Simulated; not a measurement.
# N_O (−1) in a 96-atom cell of ZrO2 (P2_1/c), part 2 of 2

How does the lattice of ZrO2 (P2_1/c) respond to N_O at charge −1, and which states lie at the filling edge? The model is a cell of 96 host atoms with 1 O taken out and 1 N put in.

Plane-wave PAW DFT, r2SCAN; relaxation and single points of a defect supercell at fixed charge in a uniform background.

So far: Starting point; Relaxation, r2SCAN.

## (3) Single point

Level of this step: plane-wave PAW DFT, r2SCAN; single point of a charged defect supercell on the structure relaxed with r2SCAN; PAW set soft_1.

The relaxed structure is kept and the sampling changed to a 2×2×2 shifted mesh. This run also reports how far each state near the gap is spread.

The sampling is now a 2×2×2 shifted mesh.

Input file qm1.point/input.yaml:

```yaml
crystal:
  checkpoint: "../qm1.relax.run"
  host: checkpoint
total_charge: -1
basis:
  ecutwfc: 500
  xc_grid: 2
hamiltonian:
  xc: r2scan
  pseudopotentials: { kind: paw, paw: { folder: soft_1 } }
kpoints:
  mp_grid: { grid: [2, 2, 2], shift: [0.5, 0.5, 0.5] }
scf:
  occupations: { method: fermi_dirac, width: 0.01 }
  max_iter: 80
output:
  forces: true
  eigenvalues: true
  charged_corrections:
    epsilon: [[5.41, 0.0, 0.17], [0.0, 5.46, 0.0], [0.17, 0.0, 5.06]]
    static_epsilon: [[24.57, 0.0, 1.56], [0.0, 22.75, 0.0], [1.56, 0.0, 17.9]]
    defect_position: [0.465398, 0.416844, 0.577988]
  eigenstates: { localisation: true }
  populations: true
  band_densities: [{ bands: [v1, v1] }, { bands: [c1, c1] }]
  write_density: true
  write_potential: true
  volumetric_format: npy
checkpoint:
  read: "../qm1.relax.run"
  write: "../qm1.point.run"
  compress: false
  write_wavefunctions: false
  write_every: 100000
```

Command:

```bash
> dft run input.yaml --threads 8 --pin off --max-ram 15073MiB --backend cpu --events-out ev --progress --plain --runs-dir out
```

Numbers of over 12 decimals in the logs are rounded to 6 here.

The program printed:

```text
[...]
crystal.checkpoint: the structure is that of <dir>, a `relax` run, at its step 6: its result, under r2scan at a charge of -1 e; 96 atoms read, 0 with a starting moment; crystal.structure_sha256 for this input is
[...]
Crystal: 96 atoms, lattice volume = 1132.759 Å³
Basis set: ecut = 500 eV, 28759 PW (Γ), exchange–correlation on 160×160×160 points (8 copies of the dense FFT grid, shifted against one another)
Bands: 480, of which v1, the nominal top of the filled ones, is band 384 counted from 1 (383 counted from 0)
Symmetry: 1 space group operations
[...]
k-points: 4 of 8 (time reversal used)
[...]
Stability of the state it starts from, as read at its close in the unpolarized treatment: not read negative (Ritz values of 1 − χ₀K, real part plus size of imaginary part, from 0.99 to 2.1, by its mixing steps under no symmetry)
[...]
SCF iter   4: F=-170626.304102 eV  HF=-170626.304102 eV  |F-HF|=1.07e-8  |Δ(HF+E_count)|=   1.72e-8  Δρ=1.83e-6  dr2=2.22e-8  dr2_τ=2.66e-9  ethr=1.30e-11  ⟨swp⟩=9.5  Hψ=12263  notcnv=0
SCF 1 converged in 4 iterations: F = -170626.304102 eV  dr2 = 2.22e-8
[...]
SCF converged after 4 iterations
Free energy (F): -170626.304102 eV
[...]
Internal energy: -170626.304102 eV  (E = F + TS)
E sigma→0 (E₀):  -170626.304102 eV
Fermi energy:    12.514695 eV
[...]
--- Forces (eV/Å), atoms counted from 1 ---
  atom   1  Zr    -0.00147007    -0.00886344     0.00527314
  atom   2  Zr    -0.00453229     0.00947338     0.00845715
  [... 7 atoms left out ...]
  atom  10  O      0.00013318     0.00596981    -0.00219767
  atom  11  O      0.00210592    -0.00977731     0.00130892
  [... 2 atoms left out ...]
  atom  14  Zr    -0.00632817     0.01136175    -0.00035688
  [... 8 atoms left out ...]
  atom  23  O      0.00212698    -0.00486104     0.00069120
  atom  24  N      0.00403559    -0.00670544     0.00312575
  [... 41 atoms left out ...]
  atom  66  O      0.01608110    -0.00689954     0.00077585
  [... 10 atoms left out ...]
  atom  77  O      0.00816960     0.01897788    -0.00155290
  [... 10 atoms left out ...]
  atom  88  Zr    -0.01898079    -0.00700091    -0.00460015
  [... 1 atom left out ...]
  atom  90  O      0.00779275     0.01014763     0.00698509
  [... 6 atoms left out ...]
  max |Σ_I F_I| component: 8.98e-4 eV/Å
[...]
F Makov-Payne    = n/a  (the rows are of the electrons' constant alone; dft place-levels tells what screens the charge)
[...]
--- Band table (eV) ---
[...]
[... further k-points left out ...]
--- Löwdin populations: 96 sites ---
  site symbol       q [e]
     0     Zr     10.5259
     1     Zr     10.4587
  [... 7 atoms left out ...]
     9      O      6.7483
    10      O      6.6990
  [... 2 atoms left out ...]
    13     Zr     10.5689
  [... 8 atoms left out ...]
    22      O      6.7018
    23      N      5.7590
  [... 41 atoms left out ...]
    65      O      6.7023
  [... 10 atoms left out ...]
    76      O      6.6956
  [... 10 atoms left out ...]
    87     Zr     10.5483
  [... 1 atom left out ...]
    89      O      6.7048
  [... 6 atoms left out ...]
  spilling = 0.004182 (of n_electrons = 768.000000)
--- Band densities, each state counted as filled ---
  window                                       electrons  max residual (eV)  cut levels
  bands: [v1, v1]                               2.000000            9.2e-10           0
  bands: [c1, c1]                               2.000000             4.5e-5           0
```

Wall time 2.2 min (8 threads of Arm Neoverse V2, shared host); peak memory 11 GiB.

Under r2SCAN at a 2×2×2 shifted mesh the largest force component on this structure is 0.02 eV/Å.

States next to the filling edge at the first k-point, on the run's own zero (eigenstates.tsv). The participation number counts the atoms that a state is spread over, of 96; bands count from 0.

| spin | band | energy (eV) | occupation | participation | largest share on | share |
| --- | --- | --- | --- | --- | --- | --- |
| both | 378 | 9.689 | 2.00 | 40.0 | O48 | 0.05 |
| both | 379 | 9.804 | 2.00 | 19.1 | O36 | 0.10 |
| both | 380 | 9.901 | 2.00 | 20.2 | O72 | 0.07 |
| both | 381 | 10.115 | 2.00 | 4.6 | N24 | 0.45 |
| both | 382 | 10.455 | 2.00 | 3.7 | N24 | 0.50 |
| both | 383 | 10.749 | 2.00 | 3.0 | N24 | 0.56 |
| both | 384 | 14.296 | 0.00 | 63.1 | Zr4 | 0.03 |
| both | 385 | 14.405 | 0.00 | 65.3 | Zr87 | 0.03 |
| both | 386 | 14.518 | 0.00 | 64.0 | Zr73 | 0.03 |
| both | 387 | 14.605 | 0.00 | 59.7 | Zr49 | 0.03 |
| both | 388 | 14.632 | 0.00 | 42.7 | Zr74 | 0.04 |

Under r2SCAN at the first k-point of a 2×2×2 shifted mesh, the highest filled state is spread over 3 of 96 atoms, and the lowest empty one, 3.55 eV above it, is spread over 63 of 96 atoms.

Valence electrons by atom (Löwdin), nearest atoms first, with the excess over far atoms of the same element, which can also hold differences between inequivalent host sites (the log counts sites from 0):

| atom | distance from the centre (Å) | electrons | excess |
| --- | --- | --- | --- |
| N24 | 0.04 | 5.759 | - |
| Zr88 | 2.00 | 10.548 | 0.090 |
| Zr14 | 2.02 | 10.569 | 0.111 |
| Zr1 | 2.10 | 10.526 | 0.068 |
| O77 | 2.62 | 6.696 | -0.033 |
| O10 | 2.64 | 6.748 | 0.019 |
| O11 | 2.84 | 6.699 | -0.030 |
| O23 | 2.89 | 6.702 | -0.027 |

Smooth density of the highest filled band in the ab plane at fractional z = 0.578, through the centre, with atoms of Zr and N and O within 0.45 Å of it.

Ten steps, logarithmic in the rise over the least value, from '0' (0.0 Å⁻³) to '9' (1.0 Å⁻³), each cell a mean:
```
00000000000011000000000000000
00000000000012100000000000000
00000000000001200000000000000
00000000000000000000000000000
00000000000000000000000000000
00000000000000000000000000000
00000000000000000000000000000
00000000000000000000000000000
00000000010000000000000000000
00000000000000000011000000000
00000000000222211100000000000
00000000012455421111100000000
00000000024688512211100000000
00000000024699764320000000000
00000000012348975310000000000
00000000000146764210000000000
00000000000234432100000000000
00000000000122110000000000000
00000000000000000000000000000
00000000000000000000000000000
00000000000000000000000000000
00000000000000000000000000000
00000000000000000000000000000
00000000000000000000000000000
```
Columns run along a (10.3 Å), rows up along b (10.5 Å). Atoms in or near the plane, at fractional coordinates: Zr at (0.14, 0.02), N at (0.46, 0.42), Zr at (0.14, 0.52), O at (0.46, 0.92), Zr at (0.64, 0.02), O at (0.96, 0.42), Zr at (0.63, 0.52), O at (0.97, 0.92).

Smooth density of the lowest empty band in the ab plane at fractional z = 0.578, through the centre, with atoms of Zr and N and O within 0.45 Å of it.

Ten steps, logarithmic in the rise over the least value, from '_' (0.00 × 1e-2 Å⁻³) to '@' (1.24 × 1e-2 Å⁻³), each cell a mean:
```
====##@@%%**##**++==--::--++==--++%%@@####**++==--::::====
--==##@@%%==--========--==**==--++%%%%##----======----++++
====++****==..--==++++--..--==--++****++::::==++**==::::==
..::--====::__--++****====--....::--==--....==****++====::
::__..::--::::--====##%%%%**--____::----::--====**##%%##++
::__..::--====++++--##@@%%**==..__::--====++++==++%%%%##++
..__::==============++**++==::__..--==++++++++==++**++++--
__..--++**++==::--++++==::..____::==++++++--::==**++--....
__..==**####++--::----::..______::++####++==::--====::____
--++++##%%##++--::________::--====**%%##++----......____::
**%%@@%%####**++--..____::--++##%%######**++--..______..==
**%%@@%%%%@@@@##++--::..::==++##%%####@@@@##++--......::==
--==##@@%%####**++==--::--++====++%%%%####**++==--::::====
--==##%%%%==--========--==++====**%%%%**----======----++++
==--++**++--..--==++==::..::====++****==::::--++++==::::==
....::----..__::==========--....--====--....--++**++====::
::__....::..::----::**####++::__..::--------==--++##%%##++
::__..::------====::**%%##++--__..::--====++++==++%%%%##++
..__::--======----==++++==--::__..--==++++======++**++==--
____--++**++==..--++++==::______::==****++--::==++++--..__
__..==##%%##++--::----::________::++####**--::--==--..____
==++++%%@@##==--::__..____..--==++**%%%%++----..________::
**%%@@%%%%####++--..____..--++##%%%%######**==::______::==
**%%@@%%%%@@@@##++--..__..--++##%%%%##%%@@%%**==::....::==
```
Columns run along a (10.3 Å), rows up along b (10.5 Å). Atoms in or near the plane, at fractional coordinates: Zr at (0.14, 0.02), N at (0.46, 0.42), Zr at (0.14, 0.52), O at (0.46, 0.92), Zr at (0.64, 0.02), O at (0.96, 0.42), Zr at (0.63, 0.52), O at (0.97, 0.92).

Electrostatic potential energy in the ab plane at fractional z = 0.578, through the centre, with atoms of Zr and N and O within 0.45 Å of it. With pseudopotentials it is smooth inside the atoms' cores, unlike the true potential.

Ten even steps from '_' (-41 eV) to '@' (16 eV), each cell a mean:
```
####==....--**%%@@@@@@@@##++++##**::....++##@@@@@@@@%%**++
--%%##****##%%@@@@@@@@%%--..::**%%##****%%%%@@@@@@@@**::..
++@@@@@@@@@@@@@@@@@@%%%%++::--##@@@@@@@@@@@@@@@@%%%%**--::
@@@@@@@@@@@@@@@@%%##**######%%@@@@@@@@@@@@@@%%############
@@@@@@@@@@@@@@%%**==--==##%%@@@@@@@@@@@@@@@@##++----++%%@@
@@@@@@@@@@@@@@%%**--::--**%%@@@@@@@@@@@@@@%%##==::::==##@@
@@@@@@@@@@@@@@%%##++==++##%%@@@@@@@@@@@@@@@@%%**====**%%@@
@@@@@@@@@@@@@@@@%%%%%%%%%%@@@@@@@@@@@@@@@@@@%%%%%%%%%%@@@@
@@@@%%%%%%%%@@%%##%%@@@@@@@@@@@@@@%%%%%%@@@@%%%%@@@@@@@@@@
@@%%**==--++##%%%%@@@@@@@@@@@@%%##++==++##%%@@@@@@@@@@@@@@
%%**::____..++%%@@@@@@@@@@@@@@##==______==##@@@@@@@@@@@@@@
%%**..______==%%@@@@@@@@@@@@@@##--______--##%%@@@@@@@@@@@@
**##==..__::**%%@@@@@@@@##++++##++..__..++%%@@@@@@@@%%**++
--%%##****##%%@@@@@@@@%%--__..**%%**++**%%%%@@@@@@@@**::..
++@@@@@@@@@@@@@@@@@@%%%%==..--##@@@@@@@@@@@@@@@@%%%%**--::
@@@@@@@@@@@@@@@@%%##**######%%@@@@@@@@@@@@@@%%##**########
@@@@@@@@@@@@@@%%**==::==**%%@@@@@@@@@@@@@@@@##++----++%%@@
@@@@@@@@@@@@@@%%**--::--**%%@@@@@@@@@@@@@@%%##==::::++##@@
@@@@@@@@@@@@@@%%##++==++##%%@@@@@@@@@@@@@@@@%%**++++**%%@@
@@@@@@@@@@@@@@@@%%%%%%%%@@@@@@@@@@@@@@@@@@@@%%%%%%%%%%@@@@
@@@@%%%%%%%%@@%%##%%@@@@@@@@@@@@@@%%%%%%%%@@####@@@@@@@@@@
@@%%**==--++##%%%%@@@@@@@@@@@@@@##++--==**%%%%%%@@@@@@@@@@
%%**::____..++%%@@@@@@@@@@@@@@%%==..____--##%%@@@@@@@@@@@@
%%**..______==%%@@@@@@@@@@@@@@##--______::**%%@@@@@@@@@@@@
```
Columns run along a (10.3 Å; values clipped at the 3rd and 97th percentile), rows up along b (10.5 Å). Atoms in or near the plane, at fractional coordinates: Zr at (0.14, 0.02), N at (0.46, 0.42), Zr at (0.14, 0.52), O at (0.46, 0.92), Zr at (0.64, 0.02), O at (0.96, 0.42), Zr at (0.63, 0.52), O at (0.97, 0.92).

## (4) What came out

- charge: −1
- total moment: none, the run has no spin polarisation
- energy gained in the first finished relaxation of this state as set up: 2.45 eV, from the randomly displaced start
- largest displacement from the ideal sites: 0.09 Å
- neighbours of N24: Zr 2.00, Zr 2.02, Zr 2.10, O 2.61, O 2.63, O 2.86, O 2.87, O 2.89, O 2.90 Å
- correction by place-levels, image charge and alignment (r2SCAN): 0.08 eV
- move of N24 off its site: 0.03 Å
- highest filled state at the first k-point: spread over 3 of 96 atoms
- lowest empty state at the first k-point: 3.55 eV above it, spread over 63 of 96 atoms

What this shows: At charge −1 the cell relaxes by 2.45 eV from its start (a figure that depends in part on that start) in its first finished relaxation; after the last one (r2SCAN) atoms stand up to 0.09 Å from the ideal sites; at the first k-point the highest filled state is spread over 3 of 96 atoms and the lowest empty one lies 3.55 eV above it. place-levels (r2SCAN) holds charge −1 at 0 μB, and puts (0/−1) at 1.33 eV above the valence top, with a gap of 4.16 eV. The energy fell by 2.451 eV from the randomly displaced start; against the sites as typed, O23 ends farthest off, by 0.09 Å, once the mean shift is taken out. Against a neutral run at the same places, place-levels reads the difference in charge as narrow (1.18 Å where it is widest against the cell, wide from 1.81 Å); the carrier so read can be that of either run. Keep in mind: r2SCAN makes the gap too small and tends to spread out bound carriers.

[Logs are printed without paths, hosts, clocks, repeated set-up lines and the standing remarks that a program may print on its own settings, such as how far it seeks lower states.]

[Hosts, paths, dates, database ids (printed as entryN), source tags and the programs' standing remarks are cut or masked in the printed files.]

[A defect's name tells the site on which it was built; relaxed atoms can leave that site.]

[For some hosts the program warned that the k-mesh of the response run may be too coarse for force constants and the static dielectric constant; such warnings are not shown here.]
